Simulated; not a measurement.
## SnF4 (I4/mmm):V_F (site 1), thermodynamic levels from a 40-atom cell

Aim: at which Fermi levels does V_F (site 1) in SnF4 (I4/mmm) change its charge? The model is a cell of 40 host atoms with 1 F taken out.

Program: an electronic-structure code. Level of theory: place-levels on PBE0 form with 0.391 exact exchange runs: charge-transition levels and formation energies with image-charge correction and potential alignment at the atomic sites. Results are calculated unless marked as measured.

This is a report of a sequence of runs, with most program output left out.

### Step 1. The starting structure

The cell holds 39 atoms: 8 Sn and 31 F. Cell: a = 9.486 Å, b = 9.486 Å, c = 9.486 Å, α = 129.6°, β = 129.6°, γ = 74.1°. It derives from SnF4 (space group I4/mmm). Nearest the centre at fractional (0.376, 0.376, 0.500): Sn35 at 1.88 Å, F12 at 2.76 Å, F37 at 2.76 Å, F23 at 2.76 Å, F38 at 2.76 Å, F28 at 2.78 Å, F17 at 2.78 Å, F4 at 2.78 Å.

Coordinates:

```xyz
39
Lattice="-4.0413 4.0413 7.5705 4.0413 -4.0413 7.5705 4.0413 4.0413 -7.5705" Properties=species:S:1:pos:R:3 pbc="T T T"
Sn    0.0000    0.0000    0.0000
F     0.0000    0.0000    5.6882
F     0.0000    2.0207    0.0000
F     2.0207    0.0000    0.0000
F     0.0000    0.0000    1.8823
Sn    2.0207    2.0207   -3.7853
F     2.0207    4.0413   -3.7853
F     4.0413    2.0207   -3.7853
F     2.0207    2.0207   -1.9029
Sn    2.0207   -2.0207    3.7853
F     2.0207   -2.0207    9.4735
F     2.0207    0.0000    3.7853
F     4.0413   -2.0207    3.7853
F     2.0207   -2.0207    5.6676
Sn    4.0413    0.0000    0.0000
F     4.0413    0.0000    5.6882
F     4.0413    2.0207    0.0000
F     6.0620    0.0000    0.0000
F     4.0413    0.0000    1.8823
Sn   -2.0207    2.0207    3.7853
F    -2.0207    2.0207    9.4735
F    -2.0207    4.0413    3.7853
F     0.0000    2.0207    3.7853
F    -2.0207    2.0207    5.6676
Sn    0.0000    4.0413    0.0000
F     0.0000    4.0413    5.6882
F     0.0000    6.0620    0.0000
F     2.0207    4.0413    0.0000
F     0.0000    4.0413    1.8823
Sn    0.0000    0.0000    7.5705
F     0.0000    0.0000   13.2587
F     0.0000    2.0207    7.5705
F     2.0207    0.0000    7.5705
F     0.0000    0.0000    9.4529
Sn    2.0207    2.0207    3.7853
F     2.0207    2.0207    9.4735
F     2.0207    4.0413    3.7853
F     4.0413    2.0207    3.7853
F     2.0207    2.0207    5.6676
```

Screening for the image-charge correction: ε∞ = 2.56, ε0 = (12.48, 12.48, 4.33), from a response run on this crystal (DFPT, PBEsol) at that run's own cell.

The cell's shortest repeat is 8.1 Å.

### Step 2. The runs of each charge state

Levels follow from differences of total energies between charge states.

The cell holds 1 electron more than the neutral one, with a uniform background that keeps it neutral on the whole.

One state's input; the others differ in charge, spin, start and seed, and in occupations where the table says so.

qm1.ideal/input.yaml reads:

```yaml
crystal:
  lattice:
    - [-2.02066583, 2.02066583, 3.78527086]
    - [2.02066583, -2.02066583, 3.78527086]
    - [2.02066583, 2.02066583, -3.78527086]
  atoms:
    - { symbol: Sn, position: [0.0, 0.0, 0.0] }
    - { symbol: F, position: [0.75136, 0.75136, 0.0] }
    - { symbol: F, position: [0.5, 0.0, 0.5] }
    - { symbol: F, position: [0.0, 0.5, 0.5] }
    - { symbol: F, position: [0.24864, 0.24864, 0.0] }
  supercell: [2, 2, 2]
  defects: [{ vacancy: 6 }]
total_charge: -1
basis:
  ecutwfc: 420
  xc_grid: 2
hamiltonian:
  xc: lda
kpoints:
  mp_grid: { grid: [1, 1, 1] }
scf:
  occupations: { method: fermi_dirac, width: 0.01 }
  max_iter: 60
output:
  forces: true
  charged_corrections:
    epsilon: 2.56
    static_epsilon: [12.48, 12.48, 4.33]
    defect_position: [0.37568, 0.37568, 0.5]
  eigenvalues: true
checkpoint:
  write: "../qm1.ideal.run"
  compress: false
  write_wavefunctions: false
  write_every: 100000
```

On the command line:

```sh
> dft run input.yaml --threads 4 --pin off --max-ram 9420MiB --backend cpu --events-out ev --progress --plain --runs-dir out
```

Exact exchange opens the gap and lessens the self-interaction that spreads bound carriers; this run is a single point, since a relaxation would cost many times more.

The run of this state that the levels use, under PBE0 form with 0.391 exact exchange:

qm1.hyb/input.yaml reads:

```yaml
crystal:
  checkpoint: "../qm1.relax.run"
  host: checkpoint
total_charge: -1
basis:
  ecutwfc: 420
  xc_grid: 2
hamiltonian:
  xc: { preset: pbe0, exx: 0.391 }
kpoints:
  mp_grid: { grid: [1, 1, 1] }
scf:
  occupations: { method: fixed }
  max_iter: 60
output:
  forces: true
  charged_corrections:
    epsilon: 2.56
    static_epsilon: [12.48, 12.48, 4.33]
    defect_position: [0.37568, 0.37568, 0.5]
  eigenvalues: true
  eigenstates: { localisation: true }
  populations: true
checkpoint:
  write: "../qm1.hyb.run"
  compress: false
  write_wavefunctions: false
  write_every: 100000
```

First single points under LDA at the zone centre alone; times on 4 threads of Arm Neoverse V2, shared host:

```
charge  moment (μB)  occupations    outcome   time
    −1            0  fermi-dirac  converged  3.2 s
     0            1  fermi-dirac  converged  5.4 s
```

Relaxations under LDA at the zone centre alone; times on 4 threads of Arm Neoverse V2, shared host:

```csv
charge,moment (μB),occupations,outcome,steps,largest displacement against the far atoms (Å),time
−1,0,fixed,converged,5,0.18,9 s
0,1,fixed,converged,6,0.51,21 s
```

Single points under PBE0 form with 0.391 exact exchange at the zone centre alone; times on 4 threads of Arm Neoverse V2, shared host:

```
charge  moment (μB)  occupations    outcome     time
    −1            0        fixed  converged     48 s
     0            1        fixed  converged  1.9 min
```

Distances (Å) from the ideal centre to the nearest atoms after relaxation with LDA:

```csv
charge,moment (μB),1.,2.,3.,4.,5.,6.
−1,0,Sn 2.01,F 2.70,F 2.73,F 2.73,F 2.74,F 2.74
0,1,Sn 2.36,F 2.69,F 2.70,F 2.71,F 2.72,F 2.74
```

### Step 3. place-levels, LDA, the zone centre alone

levels.ideal.yaml reads:

```yaml
host:
  run: host.ideal.run
states: [qm1.ideal.run, q0_M1.ideal.run]
chemical_potentials:
  F:
    energy: -790.693682
    dataset: <sha256 of the dataset>
```

On the command line:

```sh
> dft place-levels levels.ideal.yaml -- --threads 4 --pin off --max-ram 9420MiB
```

Elapsed: 0.06 s, on 4 threads of Arm Neoverse V2, shared host.

Under LDA the gap is 3.33 eV, (0/−1) 3.28 eV.

### Step 4. place-levels, LDA, the zone centre alone

levels.relax.yaml is levels.ideal.yaml with these lines changed:

```diff
-  run: host.ideal.run
-states: [qm1.ideal.run, q0_M1.ideal.run]
+  run: host.relax.run
+states: [qm1.relax.run, q0_M1.relax.run]
```

On the command line:

```sh
> dft place-levels levels.relax.yaml -- --threads 4 --pin off --max-ram 9420MiB
```

Run time: 0.06 s. Hardware: 4 threads of Arm Neoverse V2, shared host.

Under LDA the gap is 3.33 eV, (0/−1) 2.73 eV.

### Step 5. Placing the levels, LDA, one point at (¼, ¼, ¼)

The energy is taken again at one point at (¼, ¼, ¼), on the same structure.

qm1.quarter/input.yaml, as its differences from qm1.hyb/input.yaml of step 2:

```diff
@@ -8,5 +8,5 @@
 hamiltonian:
-  xc: { preset: pbe0, exx: 0.391 }
+  xc: lda
 kpoints:
-  mp_grid: { grid: [1, 1, 1] }
+  mp_grid: { grid: [1, 1, 1], shift: [0.25, 0.25, 0.25] }
 scf:
@@ -24,3 +24,3 @@
 checkpoint:
-  write: "../qm1.hyb.run"
+  write: "../qm1.quarter.run"
   compress: false
```

Wall time 7.2 s (4 threads); peak memory 0.82 GiB; 26 s of CPU time.

levels.quarter.yaml is levels.relax.yaml with these lines changed:

```diff
-  run: host.relax.run
-states: [qm1.relax.run, q0_M1.relax.run]
+  run: host.quarter.run
+states: [qm1.quarter.run, q0_M1.quarter.run]
+geometry_from:
+  qm1.quarter.run: qm1.relax.run
+  q0_M1.quarter.run: q0_M1.relax.run
+  host.quarter.run: host.relax.run
```

On the command line:

```sh
> dft place-levels levels.quarter.yaml -- --threads 4 --pin off --max-ram 9420MiB
```

Under LDA the gap is 3.35 eV, (0/−1) 3.35 (with band filling) eV; the stage before (LDA, at other k-points) gave a gap of 3.33 eV and levels within 0.62 eV of these.

### Step 6. place-levels, LDA, a 2×2×2 shifted mesh

The energy is taken again at a 2×2×2 shifted mesh, on the same structure.

qm1.mesh/input.yaml reads:

```yaml
crystal:
  checkpoint: "../qm1.relax.run"
  host: checkpoint
total_charge: -1
basis:
  ecutwfc: 420
  xc_grid: 2
hamiltonian:
  xc: lda
kpoints:
  mp_grid: { grid: [2, 2, 2], shift: [0.5, 0.5, 0.5] }
scf:
  occupations: { method: fixed }
  max_iter: 60
output:
  forces: true
  charged_corrections:
    epsilon: 2.56
    static_epsilon: [12.48, 12.48, 4.33]
    defect_position: [0.37568, 0.37568, 0.5]
  eigenvalues: true
checkpoint:
  write: "../qm1.mesh.run"
  compress: false
  write_wavefunctions: false
  write_every: 100000
```

Run time: 20 s. Hardware: 4 threads; peak memory 2 GiB.

levels.mesh.yaml reads:

```yaml
host:
  run: host.mesh.run
states: [qm1.mesh.run, q0_M1.mesh.run]
geometry_from:
  qm1.mesh.run: qm1.relax.run
  q0_M1.mesh.run: q0_M1.relax.run
  host.mesh.run: host.relax.run
chemical_potentials:
  F:
    energy: -790.693682
    dataset: <sha256 of the dataset>
```

On the command line:

```sh
> dft place-levels levels.mesh.yaml -- --threads 4 --pin off --max-ram 9420MiB
```

Elapsed: 0.11 s, on 4 threads.

Under LDA the gap is 3.34 eV, (0/−1) 3.30 eV; the stage before (LDA, at other k-points) gave a gap of 3.35 eV and levels within 0.06 eV of these.

### Step 7. Levels against the band edges, LDA, a 2×2×2 Γ-centred mesh

The energy is taken again at a 2×2×2 Γ-centred mesh, on the same structure.

qm1.mesh0/input.yaml, as its differences from qm1.mesh/input.yaml of step 6:

```diff
@@ -10,3 +10,3 @@
 kpoints:
-  mp_grid: { grid: [2, 2, 2], shift: [0.5, 0.5, 0.5] }
+  mp_grid: { grid: [2, 2, 2] }
 scf:
@@ -22,3 +22,3 @@
 checkpoint:
-  write: "../qm1.mesh.run"
+  write: "../qm1.mesh0.run"
   compress: false
```

It took 17 s on 4 threads; peak memory 2.2 GiB; 66 s of CPU time.

levels.mesh0.yaml reads:

```yaml
host:
  run: host.mesh0.run
states: [qm1.mesh0.run, q0_M1.mesh0.run]
geometry_from:
  qm1.mesh0.run: qm1.relax.run
  q0_M1.mesh0.run: q0_M1.relax.run
  host.mesh0.run: host.relax.run
chemical_potentials:
  F:
    energy: -790.693682
    dataset: <sha256 of the dataset>
```

On the command line:

```sh
> dft place-levels levels.mesh0.yaml -- --threads 4 --pin off --max-ram 9420MiB
```

Wall time 0.11 s (4 threads).

Under LDA the gap is 3.34 eV, (0/−1) 3.31 eV; the stage before (LDA, at other k-points) gave a gap of 3.34 eV and levels within 0.02 eV of these.

### Step 8. place-levels, PBE0 form with 0.391 exact exchange

A charged cell interacts with its images and the background, and its potential has another zero than the host's. place-levels removes the first by a point-charge model, screened by the static dielectric constant since the ions have relaxed around the charge, and the second by comparing potentials at atoms far from the defect.

The host is a run of the defect-free crystal in the same cutoffs, grids and k-points, so that basis and sampling errors cancel in part in the differences. The host is run in a cell of 5 atoms on a matching mesh. Its band edges are searched through the zone by a band path, so the gap is smaller than, or equal to, that on the mesh.

levels.hyb.yaml reads:

```yaml
host:
  run: host.hyb.run
states: [qm1.hyb.run, q0_M1.hyb.run]
geometry_from:
  qm1.hyb.run: qm1.relax.run
  q0_M1.hyb.run: q0_M1.relax.run
  host.hyb.run: host.relax.run
```

On the command line:

```sh
> dft place-levels levels.hyb.yaml -- --threads 4 --pin off --max-ram 9420MiB
```

Wall time 0.12 s (4 threads).

Under PBE0 form with 0.391 exact exchange the gap is 8.31 eV, (0/−1) 6.40 eV; the stage before (LDA, at other k-points) gave a gap of 3.34 eV and levels within 3.08 eV of these.

Levels between the charges placed, in eV above the valence top:

```csv
,gap (eV),(0/−1)
PBE0 form with 0.391 exact exchange,8.31,6.40
```

Corrections by state:

```csv
charge,moment (μB),image terms and alignment (eV),band filling (eV),ε used,"over the lowest of its charge, as the program ranks them, band filling apart (eV)"
0,1.0,0.000,-,-,0.000
−1,0.0,0.272,-,"principal values (4.33, 12.48, 12.48)",0.000
```

From the program's caveats on the states, each cut to its opening words:

- charge 0 (1 μB), −1: its only k-point is the zone centre, where a defect's energies can be off by tenths of an eV or more
- charge 0 (1 μB): its alignment with the host at atomic sites is doubtful: the mean over the far sites moves by -0.0747 eV from their farther parts to their nearer, more than [...]
- charge 0 (1 μB): its sublattices stand up to 0.0093 Å off the host's, which by the two runs' forces adds about +0.03 eV to its energy against the host's, and moves the band [...]
- charge 0 (1 μB), −1: flagged: gap may close across zone
- charge 0 (1 μB): flagged: stability check not made
- charge −1: how wide its charge is, is not read beside other atoms or cores, and a band state would take no correction
- charge −1: its alignment with the host at atomic sites is doubtful: the mean over the far sites moves by +0.0619 eV from their farther parts to their nearer, more than [...]
- charge −1: the host's ions (past the first shell or, of a walk that freed a part, those that it held) aren't shown at rest: they stand up to 0.186 Å off their sites, 1.02 [...]
- charge −1: its sublattices stand up to 0.0161 Å off the host's, which by the two runs' forces adds about +0.08 eV to its energy against the host's, and moves the band [...]
- charge −1: its displacements don't fall off away from the defect: farther atoms stand 0.048 Å off the host's places

### Step 9. A changed set-up

A choice is tested by changing it alone.

levels.hyb.try.yaml is levels.hyb.yaml with these lines changed:

```diff
+epsilon: 500.0
+static_epsilon: 500.0
```

On the command line:

```sh
> dft place-levels levels.hyb.try.yaml -- --threads 4 --pin off --max-ram 9420MiB
```

Elapsed: 0.11 s, on 4 threads of Arm Neoverse V2, shared host.

The change: a very large dielectric constant, which removes the point-charge term and changes the alignment.

Levels in eV above the valence top; the changed ones are not the defect's:

```csv
,gap (eV),(0/−1)
changed,8.31,6.22
as set up,8.31,6.40
```

The largest shift is 0.17 eV.

### Step 10. Cost and result

Levels between neighbouring charges, in eV above each run's own valence top:

```csv
,gap (eV),(0/−1),CPU time a state at this stage (restarts are quicker than cold starts)
"LDA on ideal sites, zone centre alone",3.33,3.28,15 s
"LDA, zone centre alone (relaxations)",3.33,2.73,56 s
"LDA, (¼, ¼, ¼)",3.35,3.35,47 s
"LDA, 2×2×2 shifted mesh",3.34,3.30,2.2 min
"LDA, 2×2×2 Γ-centred mesh",3.34,3.31,1.9 min
"PBE0 form with 0.391 exact exchange on LDA structures, zone centre alone",8.31,6.40,5.1 min
```

### Step 11. Results

| Property | Result |
| --- | --- |
| gap of the host | 8.31 eV (PBE0 form with 0.391 exact exchange) |
| level (0/minus 1) | 6.40 eV above the valence top |
| lowest of the charges placed, just above the valence top (0.02 eV) | 0 |
| lowest of the charges placed, just below the conduction bottom (0.02 eV) | −1 |

Of the charges placed (−1 and 0), the lowest changes at 6.40 eV (0/−1) above the valence top, in a gap of 8.31 eV. Charges above 0 and below −1 were not placed, so these runs say nothing of levels that involve them. States placed: 0 at 1 μB; −1 at 0 μB. Other spin states or structures, where not listed, weren't placed. Under LDA, the change of sampling (the zone centre alone against a 2×2×2 Γ-centred mesh) moves a level by 0.58 eV, which is the scale of doubt on levels at the coarser sampling. Under LDA, the change of sampling (the zone centre alone against a 2×2×2 shifted mesh) moves a level by 0.57 eV, which is the scale of doubt on levels at the coarser sampling. Under LDA, relaxing the atoms moves (0/−1) by 0.55 eV from the ideal sites, at the same k-points; the correction is screened differently in the two, so this shift holds that change as well. The program doubts the alignment of potentials for at least one state, a sign that the cell is small. Limits: sampling at the zone centre alone can move energies of charged and open-shell states by tenths of an eV or more in cells of this size; the images are only 8.1 Å apart; spin–orbit coupling, which can matter with heavy atoms, is left out; the structures are those of LDA; force components of up to 1.07 eV/Å remain in a run at the final settings.

[Logs are printed without paths, hosts, clocks, repeated set-up lines and the standing remarks that a program may print on its own settings, such as how far it seeks lower states.]

[Hosts, paths, dates, database ids (printed as entryN), source tags and the programs' standing remarks are cut or masked in the printed files.]

[Where a table of states has a column of steps, it counts the stored structures, which are thinned; the runs took as many ionic steps or more.]

[A defect's name tells the site on which it was built; relaxed atoms can leave that site.]

[For some hosts the program warned that the k-mesh of the response run may be too coarse for force constants and the static dielectric constant; such warnings are not shown here.]
